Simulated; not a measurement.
# Si_Al (−1) in a 54-atom cell of AlN (F-43m), part 2 of 2

Wanted: the geometry of Si_Al at charge −1 in AlN (F-43m), and the states that it brings. We take a cell of 54 host atoms with 1 Al taken out and 1 Si put in.

Plane-wave PAW DFT, r2SCAN; relaxation and single points of a defect supercell at fixed charge in a uniform background.

So far: Set-up; Relaxing the atoms, r2SCAN.

## 2. Relaxing the atoms, r2SCAN (continued)

Level of this step: plane-wave PAW DFT, r2SCAN; relaxation of all atoms of a defect supercell at fixed charge in a uniform background; PAW set soft_1.

Step by step:

| step | energy less that of the first step (eV) | largest force component (eV/Å) |
| --- | --- | --- |
| 1 | 0.0000 | 2.1693 |
| 2 | -1.1768 | 1.3715 |
| 3 | -1.7841 | 0.7891 |
| 4 | -2.0491 | 0.9760 |
| 5 | -2.2295 | 0.5805 |
| 6 | -2.3483 | 0.4727 |
| 7 | -2.3732 | 0.6185 |
| 8 | -2.4290 | 0.2881 |
| 9 | -2.4511 | 0.0949 |
| 10 | -2.4550 | 0.0840 |
| 11 | -2.4558 | 0.0998 |
| 12 | -2.4596 | 0.0425 |
| 13 | -2.4594 | 0.0554 |
| 14 | -2.4596 | 0.0426 |
| 15 | -2.4594 | 0.0553 |
| 16 | -2.4602 | 0.0179 |

Relaxation steps 13, 15 were tried and not accepted.

The atoms that moved most (Å, from the sites as typed, ahead of the random displacement, the mean shift of all atoms taken out):

| atom | dx | dy | dz | length |
| --- | --- | --- | --- | --- |
| Si35 | -0.274 | -0.274 | -0.273 | 0.474 |
| Al33 | 0.081 | 0.081 | -0.105 | 0.155 |
| Al29 | 0.080 | -0.105 | 0.081 | 0.155 |
| Al17 | -0.105 | 0.080 | 0.080 | 0.155 |
| N16 | 0.003 | -0.084 | 0.003 | 0.084 |
| N28 | -0.083 | 0.003 | 0.003 | 0.084 |
| N12 | 0.003 | 0.003 | -0.083 | 0.083 |
| N34 | 0.033 | 0.033 | 0.063 | 0.078 |

The largest force component ends at 0.0179 eV/Å, within the tolerance of 0.02 eV/Å. The energy fell by 2.46 eV, counted from the randomly displaced start.

Neighbours of Si35 at the end:

| atom | distance (Å) |
| --- | --- |
| N34 | 1.810 |
| N30 | 1.810 |
| N18 | 1.810 |
| N36 | 2.299 |
| Al33 | 2.594 |
| Al29 | 2.595 |
| Al17 | 2.595 |
| Al21 | 3.139 |
| Al51 | 3.139 |
| Al5 | 3.139 |
| Al47 | 3.139 |
| Al25 | 3.139 |
| Al13 | 3.140 |

## 3. Levels and charges at this geometry

The relaxed structure is kept and the sampling changed to a 2×2×2 shifted mesh. This run also reports how far each state near the gap is spread.

The sampling is now a 2×2×2 shifted mesh.

qm1.point/input.yaml reads:

```yaml
crystal:
  checkpoint: "../qm1.relax.run"
  host: checkpoint
total_charge: -1
basis:
  ecutwfc: 500
  xc_grid: 2
hamiltonian:
  xc: r2scan
  pseudopotentials: { kind: paw, paw: { folder: soft_1 } }
kpoints:
  mp_grid: { grid: [2, 2, 2], shift: [0.5, 0.5, 0.5] }
scf:
  occupations: { method: fermi_dirac, width: 0.01 }
  max_iter: 100
output:
  forces: true
  eigenvalues: true
  charged_corrections:
    epsilon: 4.64
    static_epsilon: 8.51
    defect_position: [0.333333, 0.666667, 0.666667]
  eigenstates: { localisation: true }
  populations: true
  band_densities: [{ bands: [v1, v1] }, { bands: [c1, c1] }]
  write_density: true
  write_potential: true
  volumetric_format: npy
checkpoint:
  read: "../qm1.relax.run"
  write: "../qm1.point.run"
  compress: false
  write_wavefunctions: false
  write_every: 100000
```

On the command line:

```bash
> dft run input.yaml --threads 4 --pin off --max-ram 7536MiB --backend cpu --events-out ev --progress --plain --runs-dir out
```

Numbers of over 12 decimals in the logs are rounded to 6 here.

Output:

```text
[...]
crystal.checkpoint: the structure is that of <dir>, a `relax` run, at its step 16: its result, under r2scan at a charge of -1 e; 54 atoms read, 0 with a starting moment; crystal.structure_sha256 for this input is
[...]
Crystal: 54 atoms, lattice volume = 563.102 Å³
Basis set: ecut = 500 eV, 14331 PW (Γ), exchange–correlation on 144×144×144 points (8 copies of the dense FFT grid, shifted against one another)
Bands: 163, of which v1, the nominal top of the filled ones, is band 109 counted from 1 (108 counted from 0)
Symmetry: 1 space group operations
[...]
k-points: 4 of 8 (time reversal used)
[...]
Stability of the state it starts from, as read at its close in the unpolarized treatment: not read negative (Ritz values of 1 − χ₀K, real part plus size of imaginary part, from 1.1 to 1.9, by its mixing steps under no symmetry)
[...]
SCF iter   7: F=-25152.459063 eV  HF=-25152.459063 eV  |F-HF|=5.42e-10  |Δ(HF+E_count)|=   8.13e-8  Δρ=2.67e-6  dr2=2.81e-8  dr2_τ=3.16e-9  ethr=4.59e-11  ⟨swp⟩=12.5  Hψ=4800  notcnv=0
SCF 1 converged in 7 iterations: F = -25152.459063 eV  dr2 = 2.81e-8
[...]
SCF converged after 7 iterations
Free energy (F): -25152.459063 eV
[...]
Internal energy: -25152.459063 eV  (E = F + TS)
E sigma→0 (E₀):  -25152.459063 eV
Fermi energy:    10.615152 eV
[...]
--- Forces (eV/Å), atoms counted from 1 ---
  atom   1  Al     0.04910128     0.03199079     0.03580337
  atom   2  N     -0.01366765    -0.00798778    -0.01074775
  [... 14 atoms left out ...]
  atom  17  Al     0.16006744    -0.15109413    -0.15055554
  atom  18  N     -0.13991020     0.03893446     0.03963516
  [... 4 atoms left out ...]
  atom  23  Al     0.03018815     0.07704094     0.02798462
  [... 5 atoms left out ...]
  atom  29  Al    -0.14998081     0.15934463    -0.15387025
  atom  30  N      0.03636329    -0.13405985     0.03806462
  atom  31  Al     0.02715947     0.02860499     0.07268467
  [... 1 atom left out ...]
  atom  33  Al    -0.15753924    -0.15690152     0.15642953
  atom  34  N      0.03928676     0.03885582    -0.13376555
  atom  35  Si     0.20424007     0.19779198     0.18646608
  atom  36  N     -0.00590298    -0.01195102    -0.00373811
  [... 18 atoms left out ...]
  max |Σ_I F_I| component: 1.44e-2 eV/Å
--- Charged-cell corrections in eV (Makov–Payne, q = -1.000 e, ε = 4.640 of the electrons, 8.510 with the ions) ---
[...]
E_corr1          = +0.542727  (monopole, q²α_M/2εL)
  F Makov-Payne    = n/a  (the rows are of the electrons' constant alone; dft place-levels tells what screens the charge)
[...]
--- Band table (eV) ---
[...]
[... further k-points left out ...]
--- Löwdin populations: 54 sites ---
  site symbol       q [e]
     0     Al      1.8976
     1      N      6.0589
  [... 14 atoms left out ...]
    16     Al      1.9880
    17      N      6.0018
  [... 4 atoms left out ...]
    22     Al      1.9219
  [... 5 atoms left out ...]
    28     Al      1.9880
    29      N      6.0018
    30     Al      1.9218
  [... 1 atom left out ...]
    32     Al      1.9884
    33      N      6.0019
    34     Si      2.9628
    35      N      6.0152
  [... 18 atoms left out ...]
  spilling = 0.008853 (of n_electrons = 218.000000)
--- Band densities, each state counted as filled ---
  window                                       electrons  max residual (eV)  cut levels
  bands: [v1, v1]                               2.000000             1.4e-9           0
  bands: [c1, c1]                               2.000000             7.1e-5           0
```

It took 52 s on 4 threads of Arm Neoverse V1, shared host; peak memory 2.5 GiB.

In the SCF lines HF is the Harris–Foulkes energy and dr2 the Hartree energy of the density residual, in eV; the loop may stop once dr2 is under the threshold and the program's other checks hold. Hψ counts applications of the Hamiltonian.

Under r2SCAN at a 2×2×2 shifted mesh the largest force component on this structure is 0.20 eV/Å, so it isn't at rest in these settings.

From eigenstates.tsv, first k-point; energies on the run's zero. The participation number counts the atoms that a state is spread over, of 54; bands count from 0.

| spin | band | energy (eV) | occupation | participation | largest share on | share |
| --- | --- | --- | --- | --- | --- | --- |
| both | 103 | 6.504 | 2.00 | 19.0 | N36 | 0.16 |
| both | 104 | 6.504 | 2.00 | 18.9 | N36 | 0.16 |
| both | 105 | 6.656 | 2.00 | 5.8 | N36 | 0.38 |
| both | 106 | 6.800 | 2.00 | 14.7 | N24 | 0.15 |
| both | 107 | 6.801 | 2.00 | 14.7 | N32 | 0.15 |
| both | 108 | 9.869 | 2.00 | 11.0 | Si35 | 0.23 |
| both | 109 | 11.865 | 0.00 | 48.5 | Al9 | 0.03 |
| both | 110 | 11.882 | 0.00 | 50.0 | Al25 | 0.03 |
| both | 111 | 11.882 | 0.00 | 50.0 | Al21 | 0.03 |
| both | 112 | 12.233 | 0.00 | 49.7 | Al37 | 0.03 |
| both | 113 | 12.631 | 0.00 | 48.9 | Al13 | 0.03 |

Under r2SCAN at the first k-point of a 2×2×2 shifted mesh, the highest filled state is spread over 11 of 54 atoms, and the lowest empty one, 2.00 eV above it, is spread over 48 of 54 atoms.

Löwdin populations of the atoms near the centre, and their excess over far atoms of the same element, which can also hold differences between inequivalent host sites (the log counts sites from 0):

| atom | distance from the centre (Å) | electrons | excess |
| --- | --- | --- | --- |
| Si35 | 0.47 | 2.963 | - |
| N36 | 1.83 | 6.015 | -0.039 |
| N18 | 1.89 | 6.002 | -0.053 |
| N34 | 1.89 | 6.002 | -0.052 |
| N30 | 1.90 | 6.002 | -0.053 |
| Al17 | 2.98 | 1.988 | 0.084 |
| Al33 | 2.98 | 1.988 | 0.085 |
| Al29 | 2.98 | 1.988 | 0.084 |

Smooth density of the highest filled band in the ac plane at fractional y = 0.667, through the centre, with atoms of Al and Si within 0.45 Å of it.

Ten steps, logarithmic in the rise over the least value, from '0' (0.00 Å⁻³) to '9' (0.22 Å⁻³), each cell a mean:
```
00000000000000000000011100
00000000000000000000001100
00000000000000000000000000
12211000000000000000000011
34553210001100000000000012
24565322001210000000010012
11233222200110000000000000
01355643321000000000000000
01578886432100000000000000
11478999632210000000100011
21257999842320000000111001
23225789843431000100011100
03442578744641000110011100
01343145533552000011001100
00123211212442000000000000
00001221002331000000000000
00000111001221000000000000
00000000000111001000000000
00111000000000011110000000
00111100000000001111000000
00001110000100001110000000
00000000000000000000000000
00110000000000000000011000
00011000000000000000011100
```
Columns run along a (9.3 Å), rows up along c (9.3 Å). Atoms in or near the plane, at fractional coordinates: Al at (0.00, 0.00), Al at (0.00, 0.33), Al at (0.02, 0.66), Al at (0.33, 0.00), Al at (0.33, 0.35), Si at (0.31, 0.65), Al at (0.67, 0.00), Al at (0.67, 0.33), Al at (0.66, 0.67).

Smooth density of the lowest empty band in the ac plane at fractional y = 0.667, through the centre, with atoms of Al and Si within 0.45 Å of it.

Values in units of 1e-2 Å⁻³, 13 rows by 16 columns, each cell a mean:
```
0.1 0.3 0.4 0.4 0.4 0.1 0.2 0.7 0.8 0.8 0.4 0.1 0.3 0.4 0.5 0.4
0.3 0.1 0.3 0.5 0.5 0.3 0.2 0.4 0.9 1.0 0.6 0.2 0.3 0.5 0.6 0.5
0.3 0.3 0.3 0.3 0.5 0.3 0.3 0.3 0.3 0.7 0.5 0.2 0.3 0.3 0.4 0.5
0.1 0.2 0.4 0.2 0.5 0.6 0.3 0.3 0.2 0.2 0.2 0.1 0.4 0.3 0.2 0.2
0.0 0.1 0.5 0.7 0.4 0.4 0.6 0.4 0.4 0.3 0.1 0.1 0.4 0.5 0.5 0.3
0.2 0.1 0.5 1.2 1.3 0.3 0.3 0.4 0.5 0.5 0.3 0.1 0.2 0.5 0.6 0.5
0.2 0.3 0.2 0.5 0.8 0.3 0.4 0.3 0.3 0.5 0.3 0.2 0.2 0.2 0.4 0.5
0.2 0.1 0.3 0.1 0.2 0.1 0.2 0.4 0.1 0.2 0.2 0.1 0.2 0.1 0.1 0.3
0.1 0.2 0.3 0.3 0.2 0.0 0.2 0.3 0.4 0.3 0.1 0.1 0.6 0.7 0.7 0.2
0.3 0.2 0.5 0.6 0.5 0.3 0.2 0.5 0.6 0.6 0.3 0.1 0.9 1.4 1.5 1.1
0.5 0.1 0.2 0.5 0.6 0.5 0.2 0.3 0.5 0.5 0.3 0.1 0.3 0.9 1.5 1.3
0.4 0.2 0.2 0.2 0.4 0.4 0.4 0.3 0.3 0.3 0.2 0.2 0.4 0.2 0.6 0.9
0.1 0.1 0.2 0.2 0.1 0.1 0.2 0.2 0.3 0.2 0.1 0.0 0.2 0.2 0.1 0.1
```
Columns run along a (9.3 Å), rows up along c (9.3 Å). Atoms in or near the plane, at fractional coordinates: Al at (0.00, 0.00), Al at (0.00, 0.33), Al at (0.02, 0.66), Al at (0.33, 0.00), Al at (0.33, 0.35), Si at (0.31, 0.65), Al at (0.67, 0.00), Al at (0.67, 0.33), Al at (0.66, 0.67).

Electrostatic potential energy in the ac plane at fractional y = 0.667, through the centre, with atoms of Al and Si within 0.45 Å of it. With pseudopotentials it is smooth inside the atoms' cores, unlike the true potential.

Ten even steps from '0' (-9 eV) to '9' (16 eV), each cell a mean:
```
85146741694157622772267523
11036764121146762121267752
43356777533467776533567776
66567777775567767765577777
65226667773146645663157655
24324434575115411244126521
32454200146545315523556412
95245200004777517961577515
88226400100577632771367622
23126630000477763121267752
42246763101467776433567776
65566766544467777765577777
65346543454246655663156545
34335411224325411243135311
32456416832555314423455225
94257524981366516971466328
85147741451267632772267514
22136765211367763121257652
43356777655567776533467766
65567777775577777765567667
65226655664136655663156545
24214521145115411244135301
41445513422555314413555225
94257624982367417961476328
```
Columns run along a (9.3 Å; values clipped at the 3rd and 97th percentile), rows up along c (9.3 Å). Atoms in or near the plane, at fractional coordinates: Al at (0.00, 0.00), Al at (0.00, 0.33), Al at (0.02, 0.66), Al at (0.33, 0.00), Al at (0.33, 0.35), Si at (0.31, 0.65), Al at (0.67, 0.00), Al at (0.67, 0.33), Al at (0.66, 0.67).

## 4. Results

```json
{
  "charge": "−1",
  "total moment": "none, the run has no spin polarisation",
  "energy gained in the first finished relaxation of this state as set up": "2.46 eV, from the randomly displaced start",
  "largest displacement from the ideal sites": "0.47 Å",
  "neighbours of Si35": "N 1.81, N 1.81, N 1.81, N 2.30, Al 2.59, Al 2.59, Al 2.59 Å",
  "move of Si35 off its site": "0.47 Å",
  "highest filled state at the first k-point": "spread over 11 of 54 atoms",
  "lowest empty state at the first k-point": "2.00 eV above it, spread over 48 of 54 atoms"
}
```

At charge −1 the cell relaxes by 2.46 eV from its start (a figure that depends in part on that start) in its first finished relaxation; after the last one (r2SCAN) atoms stand up to 0.47 Å from the ideal sites; at the first k-point the highest filled state is spread over 11 of 54 atoms and the lowest empty one lies 2.00 eV above it. place-levels (r2SCAN) holds charge −1 at 0 μB, and puts (0/−1) at 4.71 eV above the valence top, with a gap of 3.92 eV. The energy fell by 2.460 eV from the randomly displaced start; against the sites as typed, Si35 ends farthest off, by 0.47 Å, once the mean shift is taken out. Against a neutral run at the same places, place-levels reads the difference in charge as narrow (1.24 Å where it is widest against the cell, wide from 1.31 Å); the carrier so read can be that of either run. What this leaves open: r2SCAN makes the gap too small and tends to spread out bound carriers; force components of up to 0.20 eV/Å remain in a run at the final settings.

[Logs are printed without paths, hosts, clocks, repeated set-up lines and the standing remarks that a program may print on its own settings, such as how far it seeks lower states.]

[Hosts, paths, dates, database ids (printed as entryN), source tags and the programs' standing remarks are cut or masked in the printed files.]

[A defect's name tells the site on which it was built; relaxed atoms can leave that site.]

[For some hosts the program warned that the k-mesh of the response run may be too coarse for force constants and the static dielectric constant; such warnings are not shown here.]
